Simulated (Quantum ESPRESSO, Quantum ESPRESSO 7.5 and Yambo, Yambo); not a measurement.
## CsI (Pm-3m): G0W0 with Yambo, start to end

Wanted: ground state, empty states, screening and self-energy for CsI (Pm-3m).

Calculated with Quantum ESPRESSO 7.5 and Yambo 5.3.0; PBE and many-body steps on it, plane waves.

Most raw output is cut from this account.

### Step 1. The starting structure

Symmetry: Pm-3m, No. 221, cubic system. Conventional cell: a = 4.567 Å, b = 4.567 Å, c = 4.567 Å, α = 90.00°, β = 90.00°, γ = 90.00°. Nearest to Cs lie 8 I at 3.95 Å. I has 8 Cs at 3.95 Å nearest. Farther neighbours and most contacts between anions are not listed.

As a file:

```cif
data_structure
_symmetry_space_group_name_H-M 'P 1'
_symmetry_Int_Tables_number 1
_cell_length_a 4.5667
_cell_length_b 4.5667
_cell_length_c 4.5667
_cell_angle_alpha 90.000
_cell_angle_beta 90.000
_cell_angle_gamma 90.000
_cell_volume 95.24
loop_
_atom_site_label
_atom_site_type_symbol
_atom_site_fract_x
_atom_site_fract_y
_atom_site_fract_z
_atom_site_occupancy
Cs1 Cs 0.00000 0.00000 0.00000 1
I2 I 0.50000 0.50000 0.50000 1
```

The cell and positions come from the Crystallography Open Database and are kept as given unless a step says otherwise. Spin-orbit coupling is left out unless a step names it.

### Step 2. Ground state

This step: Quantum ESPRESSO 7.5; DFT, PBE, plane waves, norm-conserving pseudopotentials.

The ground-state density comes first.

File pw.in:

```
&control
  calculation = 'scf'
  prefix = 'x'
  outdir = 'o'
  pseudo_dir = 'pseudo'
/
&system
  ibrav = 0
  nat = 2
  ntyp = 2
  ecutwfc = 76.0
  nbnd = 22
  force_symmorphic = .true.
/
&electrons
  conv_thr = 1e-10
  electron_maxstep = 80
  mixing_beta = 0.5
/
ATOMIC_SPECIES
  Cs 132.91 Cs.upf
  I 126.9 I.upf
CELL_PARAMETERS angstrom
  4.5667000000 0.0000000000 0.0000000000
  0.0000000000 4.5667000000 0.0000000000
  0.0000000000 0.0000000000 4.5667000000
ATOMIC_POSITIONS crystal
  Cs 0.0000000000 0.0000000000 0.0000000000
  I 0.5000000000 0.5000000000 0.5000000000
K_POINTS automatic
  4 4 4 0 0 0
```

Command:

```sh
$ OMP_NUM_THREADS=1 mpirun -n 4 pw.x -nk 4 -in pw.in > pw.out
```

The job ended after 7.8 s (4 MPI ranks of Arm Neoverse V1, shared host; peak memory 0.35 GiB; 31 s of CPU time).

Numbers from this step:

| Quantity | Value |
| --- | --- |
| total energy | -9147.2318 eV |
| gap | 3.887 eV |
| k of the valence top | 0, -0.5, -0.5 |
| k of the conduction bottom | 0, 0, 0 |
| least direct gap | 3.973 eV |

The gap is indirect, with the least direct gap 0.09 eV higher.

### Step 3. Bands along the symmetry lines

Levels along a band path, at the cheap level, show where the edges lie and whether the meshes to come will hold them.

File pw.in:

```
&control
  calculation = 'bands'
  prefix = 'x'
  outdir = 'o'
  pseudo_dir = 'pseudo'
/
&system
  ibrav = 0
  nat = 2
  ntyp = 2
  ecutwfc = 76.0
  nbnd = 23
  force_symmorphic = .true.
/
&electrons
  conv_thr = 1e-9
  electron_maxstep = 80
  diago_full_acc = .true.
  diago_thr_init = 5e-6
/
ATOMIC_SPECIES
  Cs 132.91 Cs.upf
  I 126.9 I.upf
CELL_PARAMETERS angstrom
  4.5667000000 0.0000000000 0.0000000000
  0.0000000000 4.5667000000 0.0000000000
  0.0000000000 0.0000000000 4.5667000000
ATOMIC_POSITIONS crystal
  Cs 0.0000000000 0.0000000000 0.0000000000
  I 0.5000000000 0.5000000000 0.5000000000
K_POINTS crystal
  50
  0.00000000 0.00000000 0.00000000 1
  0.00000000 0.06250000 0.00000000 1
  0.00000000 0.12500000 0.00000000 1
  0.00000000 0.18750000 0.00000000 1
  0.00000000 0.25000000 0.00000000 1
  0.00000000 0.31250000 0.00000000 1
  0.00000000 0.37500000 0.00000000 1
  0.00000000 0.43750000 0.00000000 1
  0.00000000 0.50000000 0.00000000 1
  0.06250000 0.50000000 0.00000000 1
  0.12500000 0.50000000 0.00000000 1
  0.18750000 0.50000000 0.00000000 1
  0.25000000 0.50000000 0.00000000 1
  0.31250000 0.50000000 0.00000000 1
  0.37500000 0.50000000 0.00000000 1
  0.43750000 0.50000000 0.00000000 1
  0.50000000 0.50000000 0.00000000 1
  0.43750000 0.43750000 0.00000000 1
  0.37500000 0.37500000 0.00000000 1
  0.31250000 0.31250000 0.00000000 1
  0.25000000 0.25000000 0.00000000 1
  0.18750000 0.18750000 0.00000000 1
  0.12500000 0.12500000 0.00000000 1
  0.06250000 0.06250000 0.00000000 1
  0.00000000 0.00000000 0.00000000 1
  0.06250000 0.06250000 0.06250000 1
  0.12500000 0.12500000 0.12500000 1
  0.18750000 0.18750000 0.18750000 1
  0.25000000 0.25000000 0.25000000 1
  0.31250000 0.31250000 0.31250000 1
  0.37500000 0.37500000 0.37500000 1
  0.43750000 0.43750000 0.43750000 1
  0.50000000 0.50000000 0.50000000 1
  0.43750000 0.50000000 0.43750000 1
  0.37500000 0.50000000 0.37500000 1
  0.31250000 0.50000000 0.31250000 1
  0.25000000 0.50000000 0.25000000 1
  0.18750000 0.50000000 0.18750000 1
  0.12500000 0.50000000 0.12500000 1
  0.06250000 0.50000000 0.06250000 1
  0.00000000 0.50000000 0.00000000 1
  0.50000000 0.50000000 0.50000000 1
  0.50000000 0.50000000 0.43750000 1
  0.50000000 0.50000000 0.37500000 1
  0.50000000 0.50000000 0.31250000 1
  0.50000000 0.50000000 0.25000000 1
  0.50000000 0.50000000 0.18750000 1
  0.50000000 0.50000000 0.12500000 1
  0.50000000 0.50000000 0.06250000 1
  0.50000000 0.50000000 0.00000000 1
```

Wall time 10 s (4 MPI ranks); peak memory 0.3 GiB.

Numbers from this step:

- gap: 3.887 eV
- k of the valence top: 0.5, 0.5, 0
- k of the conduction bottom: 0, 0, 0
- least direct gap: 3.973 eV

The gap is 3.887 eV, as in the run before at this level.

Electronic bands along the path, in eV, zero at the top of the highest filled band:

```tsv
point	band 14	band 15	band 16	band 17	band 18	band 19	band 20	band 21
Γ	-7.08	-0.09	-0.09	-0.09	3.89	4.21	4.21	7.80
halfway	-7.04	-0.93	-0.16	-0.16	4.57	5.01	5.45	7.68
X	-7.01	-1.55	-0.24	-0.24	5.22	6.50	6.74	6.76
halfway	-6.99	-1.21	-0.58	-0.12	4.97	5.54	6.79	6.85
M	-6.97	-0.85	-0.85	0.00	4.27	4.94	6.13	6.13
halfway	-7.02	-0.94	-0.55	-0.14	5.03	5.25	6.09	6.77
Γ	-7.08	-0.09	-0.09	-0.09	3.89	4.21	4.21	7.80
halfway	-7.14	-0.72	-0.69	-0.69	5.99	5.99	6.21	6.30
R	-7.33	-1.29	-1.29	-1.29	7.20	7.20	7.20	7.87
halfway	-7.17	-1.13	-0.83	-0.48	5.52	5.85	5.98	7.36
X	-7.01	-1.55	-0.24	-0.24	5.22	6.50	6.74	6.76
jump to R	-7.33	-1.29	-1.29	-1.29	7.20	7.20	7.20	7.87
halfway	-7.16	-1.08	-1.08	-0.74	5.38	6.39	6.45	6.45
M	-6.97	-0.85	-0.85	0.00	4.27	4.94	6.13	6.13
```

### Step 4. Empty states on the mesh, 4×4×4 mesh, 157 bands

The sums over transitions need many empty states on a uniform mesh; this step solves for them.

File pw.in:

```
&control
  calculation = 'nscf'
  prefix = 'x'
  outdir = 'o'
  pseudo_dir = 'pseudo'
/
&system
  ibrav = 0
  nat = 2
  ntyp = 2
  ecutwfc = 76.0
  nbnd = 157
  force_symmorphic = .true.
/
&electrons
  conv_thr = 1e-9
  electron_maxstep = 80
  diago_full_acc = .true.
  diago_thr_init = 5e-6
/
ATOMIC_SPECIES
  Cs 132.91 Cs.upf
  I 126.9 I.upf
CELL_PARAMETERS angstrom
  4.5667000000 0.0000000000 0.0000000000
  0.0000000000 4.5667000000 0.0000000000
  0.0000000000 0.0000000000 4.5667000000
ATOMIC_POSITIONS crystal
  Cs 0.0000000000 0.0000000000 0.0000000000
  I 0.5000000000 0.5000000000 0.5000000000
K_POINTS automatic
  4 4 4 0 0 0
```

The job ended after 39 s (4 MPI ranks; peak memory 0.6 GiB; 2.6 min of CPU time).

Numbers from this step:

* gap: 3.887 eV
* k of the valence top: 0, -0.5, -0.5
* k of the conduction bottom: 0, 0, 0
* least direct gap: 3.973 eV
* k points computed: 10
* lowest point of the top converged band, above the valence top: 62.4554 eV

On this mesh the gap is 3.887 eV.

### Step 5. Conversion and set-up

This step: Yambo 5.3.0; conversion and set-up on PBE, plane waves, norm-conserving pseudopotentials.

The states are converted to the many-body program's format and the q mesh is built.

Command:

```sh
$ (cd o/x.save; p2y > p2y.log; mv SAVE ../..); yambo > setup.log
```

### Step 6. Screening and self-energy, 4×4×4 mesh, 157 bands, screening to 149.7 eV

Now the one-shot GW correction: screening in the RPA, then the self-energy of the levels asked for.

This step: G0W0 on PBE, plane waves, norm-conserving pseudopotentials.

File gw1.in:

```
HF_and_locXC
gw0
dyson
ppa
em1d
rim_cut
RandQpts= 1000000
RandGvec= 1 RL
EXXRLvcs= 76 Ry
VXCRLvcs= 304 Ry
Chimod= "HARTREE"
% BndsRnXp
 1 | 157 |
%
NGsBlkXp= 11 Ry
% LongDrXp
 1 | 1 | 1 |
%
% GbndRnge
 1 | 157 |
%
DysSolver= "n"
ExtendOut
PPAPntXp= 27.21138 eV
% QPkrange
 1 | 10 | 15 | 24 |
%
```

Command:

```sh
$ OMP_NUM_THREADS=1 mpirun -n 4 yambo -F gw1.in -J gw1 -C gw1 > gw1.log
```

This step gave:

| Property | Result |
| --- | --- |
| G0W0 gap on the mesh | 5.649 eV |
| starting gap on the mesh | 3.887 eV |
| k of the valence top | 0, -0.5, -0.5 |
| k of the conduction bottom | 0, 0, 0 |
| least direct G0W0 gap on the computed points | 5.750 eV |
| Z at the valence top | 0.8181 |
| Z at the conduction bottom | 0.8561 |

The gap on the mesh goes from 3.89 eV to 5.65 eV, a correction of +1.76 eV.

Limits: finite bands, cutoff and mesh; no spin-orbit coupling. v1 is the top filled band, c1 the lowest empty one. Levels before and after the correction, in eV, zero at the valence-band top of each column:

```tsv
	conduction bottom	valence top
Kohn-Sham	3.89	0.00
G0W0	5.65	0.00
```

```tsv
	level	energy (eV)
Kohn-Sham	Γ v3-v1	-0.085
Kohn-Sham	Γ c1	3.887
Kohn-Sham	Γ c2-c3	4.208
Kohn-Sham	Γ c4	7.797
Kohn-Sham	(0 -0.5 -0.5) v3-v2	-0.852
Kohn-Sham	(0 -0.5 -0.5) v1	0.000
Kohn-Sham	(0 -0.5 -0.5) c1	4.270
Kohn-Sham	(0 -0.5 -0.5) c2	4.944
Kohn-Sham	(0 -0.5 -0.5) c3-c4	6.131
G0W0	Γ v3-v1	-0.101
G0W0	Γ c1	5.649
G0W0	Γ c2-c3	6.036
G0W0	Γ c4	10.120
G0W0	(0 -0.5 -0.5) v3-v2	-1.004
G0W0	(0 -0.5 -0.5) v1	0.000
G0W0	(0 -0.5 -0.5) c1	6.074
G0W0	(0 -0.5 -0.5) c2	6.879
G0W0	(0 -0.5 -0.5) c3-c4	8.218
```

### Step 7. Where the time went

Times are wall times on the hardware named with each run, good to a factor of about two.

```tsv
step	time	memory (GiB)
ground state	7.8 s	0.35
bands along the symmetry lines	10 s	0.3
empty states on the mesh	39 s	0.6
```

### Step 8. Outcome

```json
{"PBE gap": "3.89 eV, indirect", "G0W0 gap on the mesh": "5.65 eV", "GW settings": "4×4×4 mesh, 157 bands, screening to 149.7 eV, Godby-Needs plasmon pole", "known limits": "not at the basis limit; no spin-orbit coupling"}
```

G0W0 moves the gap on the mesh from 3.89 eV to 5.65 eV (+1.76 eV), with Z of 0.82 and 0.86 at the edges. The dearest step here is «screening and self-energy». Bands and cutoff are finite, so the gap is not at the basis limit. The miss can reach some tenths of an eV and take either sign; the mesh is an error of its own. The many-body steps are scalar-relativistic: spin-orbit coupling is not in them.

[Paths, hosts, dates, memory and timing lines, banners, echoed tables and standing remarks are left out of the program output.]

[Logs are printed without paths, hosts, clocks, repeated set-up lines and the standing remarks that a program may print on its own settings, such as how far it seeks lower states.]

[Runs of the session that timed out or met a known fault of the program may be left out.]

[Hosts, paths, dates, database ids (printed as entryN), source tags and the programs' standing remarks are cut or masked in the printed files.]
